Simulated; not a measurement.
**VO2 (model structure): convergence and level of theory in optics**

How far do the settings move the optical read-outs of VO2 (model structure)? The structure is a model built here, which may or may not match a known phase.

Program: an electronic-structure code. Level of theory: DFT, PBE+U, plane-wave PAW, default files, scalar-relativistic, independent-particle optical response without local fields. Results are calculated unless marked as measured.

Report form: the programs' logs are mostly left out.

**1. The structure**

The cell holds 3 atoms: 1 V and 2 O. Its edges and angles: a = 2.637 Å, b = 2.637 Å, c = 28.382 Å, α = 90.0°, β = 90.0°, γ = 120.0°. All S replaced by O in a single layer of VS2. Vacuum lies along c. The height across the vacuum is the one that the program set for its solve, not the one typed.

Coordinates:

```cif
data_structure
_symmetry_space_group_name_H-M 'P 1'
_symmetry_Int_Tables_number 1
_cell_length_a 2.6374
_cell_length_b 2.6373
_cell_length_c 28.3823
_cell_angle_alpha 90.000
_cell_angle_beta 90.000
_cell_angle_gamma 120.000
_cell_volume 170.97
loop_
_atom_site_label
_atom_site_type_symbol
_atom_site_fract_x
_atom_site_fract_y
_atom_site_fract_z
_atom_site_occupancy
V1 V 0.33333 0.66667 0.33191 1
O2 O 0.00000 0.00000 0.37227 1
O3 O 0.66667 0.33333 0.29154 1
```

**2. Relaxation**

Spectra hang on bond lengths, so the cell is first brought to its minimum.

This step: DFT, PBE+U, plane-wave PAW, default files, scalar-relativistic, relaxation.

File input.yaml:

```yaml
crystal:
  lattice:
    - [2.63734981, 0.0, 0.0]
    - [-1.3186749, 2.28401193, 0.0]
    - [0.0, 0.0, 18.84047793]
  atoms:
    - { symbol: V, position: [0.33333333, 0.66666667, 0.5], spin: 2.0 }
    - { symbol: O, position: [0.0, 0.0, 0.56080425] }
    - { symbol: O, position: [0.66666667, 0.33333333, 0.43919575] }
  periodic: [true, true, false]
magnetization:
  spin_polarized: true
kpoints:
  mp_grid: { grid: [12, 12, 1] }
scf:
  occupations: { method: fermi_dirac, width: 0.05 }
hamiltonian:
  xc: pbe
  pseudopotentials: { kind: paw }
  hubbard: [{ species: V, l: d, u_eff: 3.25 }]
output:
  forces: true
  stress: true
relax:
  f_tol: 0.02
  max_steps: 50
  cell: {}
```

The run is started by

```console
$ dft run input.yaml --threads 4 --pin off --max-ram 8192MiB --backend cpu --events-out ev --progress --plain --runs-dir out
```

Elapsed: 2.3 min, on 4 threads of AMD EPYC 7R13 (Zen 3), shared host; peak memory 1.5 GiB.

With the open boundary the program solves in a cell lengthened to 28.4 Å along the normal; volumes below are of that cell.

The steps of the relaxation:

```
step  energy less that of the first step (eV)  largest force component (eV/Å)  volume (Å³)
   1                                   0.0000                          0.7080       170.97
   2                                  -0.6194                          0.1602       188.04
   3                                  -0.7792                          0.0776       201.59
   4                                  -0.7843                          0.0475       204.82
   5                                  -0.7842                          0.0323       205.40
   6                                  -0.7842                          0.0000       205.47
  7*                                  -1.0503                          0.1670       205.47
   8                                  -1.0991                          0.1891       216.75
   9                                  -1.1009                          0.0061       216.87
 10*                                  -1.1135                          0.0067       216.87
  11                                  -1.1134                          0.0002       217.13
 12*                                  -1.1135                          0.0002       217.13
  13                                  -1.1737                          0.6065       217.13
  14                                  -1.2149                          0.4899       216.29
  15                                  -1.2605                          0.1622       215.17
  16                                  -1.2636                          0.0950       216.65
  17                                  -1.2648                          0.0510       215.79
  18                                  -1.2650                          0.0016       215.93
 19*                                  -1.2661                          0.0018       215.93
  20                                  -1.2661                          0.0008       216.05
 21*                                  -1.2661                          0.0008       216.05
 21*                                  -1.2661                          0.0008       216.05
```

Relaxation steps marked * repeat the geometry before them on a plane-wave basis chosen anew for their cell, so energy and pressure can jump there.

| cell as run | before | after | change |
| --- | --- | --- | --- |
| a (Å) | 2.637 | 2.921 | +10.8 % |
| b (Å) | 2.637 | 3.059 | +16.0 % |
| γ (°) | 120.00 | 121.57 | +1.3 % |

The atoms that moved most (Å, along periodic axes as changes of fractional coordinates times the final cell, across vacuum about the mean position):

| atom | dx | dy | dz | length |
| --- | --- | --- | --- | --- |
| O3 | 0.040 | 0.023 | 0.194 | 0.199 |
| O2 | -0.040 | -0.023 | -0.194 | 0.199 |

Final coordinates:

```cif
data_structure
_symmetry_space_group_name_H-M 'P 1'
_symmetry_Int_Tables_number 1
_cell_length_a 2.9210
_cell_length_b 3.0587
_cell_length_c 28.3823
_cell_angle_alpha 90.000
_cell_angle_beta 90.000
_cell_angle_gamma 121.572
_cell_volume 216.05
loop_
_atom_site_label
_atom_site_type_symbol
_atom_site_fract_x
_atom_site_fract_y
_atom_site_fract_z
_atom_site_occupancy
V1 V 0.33333 0.66667 0.33191 1
O2 O 0.98154 0.99077 0.36544 1
O3 O 0.68513 0.34256 0.29837 1
```

The relaxation ends with a largest force component of 7.8e-4 eV/Å.

**3. Spectrum**

The spectrum is a sum over vertical transitions between filled and empty bands at the fixed density, so many empty bands are needed.

This step: DFT, PBE+U, plane-wave PAW, default files, scalar-relativistic, independent-particle optical response without local fields.

File input.yaml:

```yaml
crystal:
  lattice:
    - [2.9199336667, -0.080128057, 0.0]
    - [-1.5293597606, 2.6489288151, 0.0]
    - [0.0, 0.0, 16.9]
  atoms:
    - { symbol: V, position: [0.3333333333, 0.6666666667, 0.5], spin: 2.0 }
    - { symbol: O, position: [-0.0184617946, -0.0092308973, 0.5563126801] }
    - { symbol: O, position: [0.6851284613, 0.3425642306, 0.4436873199] }
magnetization:
  spin_polarized: true
kpoints:
  mp_grid: { grid: [11, 11, 1] }
scf:
  occupations: { method: gaussian, width: 0.02 }
hamiltonian:
  xc: pbe
  pseudopotentials: { kind: paw }
  hubbard: [{ species: V, l: d, u_eff: 3.25 }]
output:
  optics:
    e_range: [0, 10]
    de: 0.05
    sigma: 0.05
    nscf_kmesh: { grid: [20, 20, 1] }
    bands: { spectra_wanted_up_to: 10 }
```

Wall time 85 s (4 threads); peak memory 1.8 GiB; 5.4 min of CPU time.

This step gave:

| Property | Result |
| --- | --- |
| magnetization | 1.0000 μB |
| absolute magnetization | 1.210 μB |
| site moments | 0.8327, -0.04624, -0.04624 μB |
| static polarisability along x | 2.867 Å |
| onset (0.5 % absorbance, or the direct gap if higher) | 1.572 eV |
| strongest absorbance peak | 6.214 eV |
| peak absorbance | 16.31 % |
| least direct gap on the mesh | 1.572 eV |
| bands summed | 24 |
| spectra valid up to | 12.31 eV |
| program's estimate of the k-sum error in Im epsilon | 0.07 % |
| electrons in the f-sum | 8.724 |

The absorbance of the free sheet has structure finer than the step of the table below, so its rows give means over 0.25 eV, whole bins alone (the curve runs from 0 to 9.4 eV). Peaks (eV: height): E ∥ x 2.300: 4.58, 3.800: 7.23, 4.350: 10.4, 4.900: 14.8, 5.600: 14.3, 6.200: 16.2, 6.950: 13.8; E ∥ y 2.500: 3.37, 3.850: 5.27, 4.850: 14.8, 5.350: 14.0, 6.250: 14.4, 6.750: 11.9.

Table of absorbance of the free sheet by photon energy; means over each step:

```
photon energy (eV)  E ∥ x (%)  E ∥ y (%)
              1.25          0          0
              1.50      0.631      0.268
              1.75       1.76      0.707
              2.00      0.904      0.494
              2.25       3.26       2.13
              2.50       3.55       2.81
              2.75       1.90       1.56
              3.00       2.20       1.67
              3.25       3.00       2.29
              3.50       4.63       3.17
              3.75       6.67       4.49
              4.00       5.55       3.90
              4.25       7.86       5.16
              4.50       8.34       6.11
              4.75       9.01       9.64
              5.00       11.4       10.9
              5.25       10.4       11.2
              5.50       12.7       12.1
              5.75       12.1       11.2
              6.00       12.3       12.1
              6.25       14.9       13.6
              6.50       11.6       10.8
              6.75       12.6       11.4
              7.00       12.0       10.7
              7.25       9.13       9.32
              7.50       7.35       8.20
              7.75       6.21       6.41
              8.00       5.48       6.27
              8.25       4.15       4.68
              8.50       3.64       3.88
              8.75       4.15       4.52
              9.00       4.36       4.66
              9.25       4.73       4.42
```

**4. Coarser mesh, 8×8×1**

The spectrum is a sum over the zone, so the mesh is the first thing to converge.

input.yaml: that of step 3 with these lines changed.

```diff
@@ -24,3 +24,3 @@
     sigma: 0.05
-    nscf_kmesh: { grid: [20, 20, 1] }
+    nscf_kmesh: { grid: [8, 8, 1] }
     bands: { spectra_wanted_up_to: 10 }
```

It took 32 s on 4 threads; peak memory 0.92 GiB.

This step gave:

| Quantity | Value |
| --- | --- |
| static polarisability along x | 2.868 Å |
| onset (0.5 % absorbance, or the direct gap if higher) | 1.615 eV |
| least direct gap on the mesh | 1.615 eV |
| program's estimate of the k-sum error in Im epsilon | 0.14 % |
| electrons in the f-sum | 8.728 |

The runs together, line E ∥ x. Table of absorbance of the free sheet, E ∥ x by photon energy; read off at these points:

```
photon energy (eV)  base run (%)  coarser mesh, 8×8×1 (%)
              1.00             0                        0
              1.50        0.0983                   0.0977
              2.00         0.790                    0.792
              2.50          4.07                     4.08
              3.00          2.28                     2.28
              3.50          4.14                     4.14
              4.00          4.92                     4.92
              4.35          10.4                     10.4
              4.50          8.29                     8.29
              4.90          14.8                     14.8
              5.00          10.7                     10.7
              5.50          12.0                     12.1
              5.60          14.3                     14.3
              6.00          12.1                     12.1
              6.20          16.2                     16.2
              6.50          11.4                     11.4
              7.00          13.1                     13.1
              7.50          6.63                     6.64
              8.00          5.71                        -
              8.50          3.52                        -
              9.00          4.38                        -
```

The static polarisability stays at 2.87 Å, the least direct gap goes from 1.57 to 1.61 eV, the onset goes from 1.57 to 1.61 eV and the strongest peak stays at 6.21 eV, in 38 % of the base run's time.

**5. Biaxial strain, x +2.0 %, y +2.0 %**

Deforming the cell changes overlaps and with them gaps and oscillator strengths.

input.yaml, the sections that differ from step 4:

```yaml
crystal:
  lattice:
    - [2.9783323401, -0.0817306181, 0.0]
    - [-1.5599469558, 2.7019073914, 0.0]
    - [0.0, 0.0, 16.9]
  atoms:
    - { symbol: V, position: [0.3333333333, 0.6666666667, 0.5], spin: 2.0 }
    - { symbol: O, position: [-0.0184617946, -0.0092308973, 0.5563126801] }
    - { symbol: O, position: [0.6851284613, 0.3425642306, 0.4436873199] }
kpoints:
  mp_grid: { grid: [10, 10, 1] }
output:
  optics:
    e_range: [0, 10]
    de: 0.05
    sigma: 0.05
    nscf_kmesh: { grid: [18, 18, 1] }
    bands: { spectra_wanted_up_to: 10 }
# magnetization, scf, hamiltonian: as in step 4
```

Wall time 86 s (4 threads); peak memory 1.6 GiB.

Read-outs, printed or worked out from the files:

| Quantity | Value |
| --- | --- |
| absolute magnetization | 1.250 μB |
| site moments | 0.8568, -0.05586, -0.05586 μB |
| static polarisability along x | 2.943 Å |
| onset (0.5 % absorbance, or the direct gap if higher) | 1.583 eV |
| strongest absorbance peak | 4.549 eV |
| peak absorbance | 15.11 % |
| least direct gap on the mesh | 1.583 eV |
| spectra valid up to | 12.28 eV |
| program's estimate of the k-sum error in Im epsilon | 0.08 % |
| electrons in the f-sum | 8.709 |

The atoms keep their fractional positions in the strained cell; they aren't relaxed.

The runs together, line E ∥ x. Absorbance of the free sheet, E ∥ x against photon energy; read off at these points:

```
photon energy (eV)  base run (%)  biaxial strain, x +2.0 %, y +2.0 % (%)
             1.250             0                                       0
             1.500        0.0983                                  0.0331
             1.750          1.74                                    1.70
             2.000         0.790                                   0.853
             2.250          4.27                                    4.55
             2.500          4.07                                    2.87
             2.750          1.84                                    2.05
             3.000          2.28                                    2.44
             3.250          3.00                                    4.79
             3.500          4.14                                    4.83
             3.750          6.88                                    5.95
             4.000          4.92                                    6.89
             4.250          7.02                                    7.64
             4.350          10.4                                    8.05
             4.500          8.29                                    13.2
             4.550          7.29                                    15.1
             4.750          7.61                                    9.07
             4.900          14.8                                    9.49
             5.000          10.7                                    10.7
             5.250          10.2                                    13.4
             5.500          12.0                                    10.8
             5.600          14.3                                    11.2
             5.750          11.9                                    13.8
             6.000          12.1                                    12.9
             6.200          16.2                                    11.7
             6.250          15.9                                    11.4
             6.450          11.6                                    14.6
             6.500          11.4                                    14.2
             6.750          12.5                                    8.86
             6.950          13.8                                    8.43
             7.000          13.1                                    7.75
             7.250          9.16                                    7.42
             7.500          6.63                                    5.37
             7.750          5.97                                    4.01
             8.000          5.71                                    4.03
             8.250          3.81                                    4.01
             8.500          3.52                                    4.68
             8.750          4.21                                    4.93
             9.000          4.38                                       -
             9.250          5.21                                       -
```

The static polarisability goes from 2.87 to 2.94 Å, the least direct gap goes from 1.57 to 1.58 eV, the onset goes from 1.57 to 1.58 eV and the strongest peak, at 6.21 eV before, now lies at 4.55 eV (another peak of like height takes the lead), at about the same cost.

**6. A changed input**

In this try the input is made faulty on purpose, to show what that does.

input.yaml: that of step 5 with these lines changed.

```diff
@@ -2,4 +2,4 @@
   lattice:
-    - [2.9783323401, -0.0817306181, 0.0]
-    - [-1.5599469558, 2.7019073914, 0.0]
+    - [2.9199336667, -0.080128057, 0.0]
+    - [-1.5293597606, 2.6489288151, 0.0]
     - [0.0, 0.0, 16.9]
@@ -12,5 +12,6 @@
 kpoints:
-  mp_grid: { grid: [10, 10, 1] }
+  mp_grid: { grid: [11, 11, 1] }
 scf:
   occupations: { method: gaussian, width: 0.02 }
+  max_iter: 60
 hamiltonian:
@@ -24,3 +25,4 @@
     sigma: 0.05
-    nscf_kmesh: { grid: [18, 18, 1] }
+    nscf_kmesh: { grid: [20, 20, 1] }
     bands: { spectra_wanted_up_to: 10 }
+    scissors: -12.0
```

The job ended after 29 s (4 threads; peak memory 1.1 GiB).

The run ended with an error after its SCF cycle had converged; no result of it is taken.

The program's message: “Error: optics analysis refused: output.optics.scissors = -12 eV cannot be applied: the least direct gap is 1.571543 eV, at k = (0.000000, 0.200000, 0.000000) in fractional coordinates (k-point 4, solv …”

The fault put into the input: a negative scissors shift larger than the direct gap (output.optics.scissors = -12.0).

The base run's input doesn't have this fault.

**7. Functional LDA**

The cell stays as it is, so only the potential changes with the functional.

This step: DFT, LDA+U, plane-wave PAW, default files, scalar-relativistic, independent-particle optical response without local fields.

input.yaml: that of step 6 with these lines changed.

```diff
@@ -15,5 +15,4 @@
   occupations: { method: gaussian, width: 0.02 }
-  max_iter: 60
 hamiltonian:
-  xc: pbe
+  xc: lda
   pseudopotentials: { kind: paw }
@@ -27,2 +26 @@
     bands: { spectra_wanted_up_to: 10 }
-    scissors: -12.0
```

The job ended after 83 s (4 threads; peak memory 1.8 GiB; 5.3 min of CPU time).

This step gave:

```
absolute magnetization                                : 1.222 μB
site moments                                          : 0.8348, -0.04977, -0.04977 μB
static polarisability along x                         : 3.179 Å
onset (0.5 % absorbance, or the direct gap if higher) : 1.286 eV
strongest absorbance peak                             : 6.236 eV
peak absorbance                                       : 17.45 %
least direct gap on the mesh                          : 1.286 eV
spectra valid up to                                   : 12.39 eV
electrons in the f-sum                                : 8.933
```

(Part 1 of 2 ends here.)

[Logs are printed without paths, hosts, clocks, repeated set-up lines and the standing remarks that a program may print on its own settings, such as how far it seeks lower states.]

[Hosts, paths, dates, database ids (printed as entryN), source tags and the programs' standing remarks are cut or masked in the printed files.]
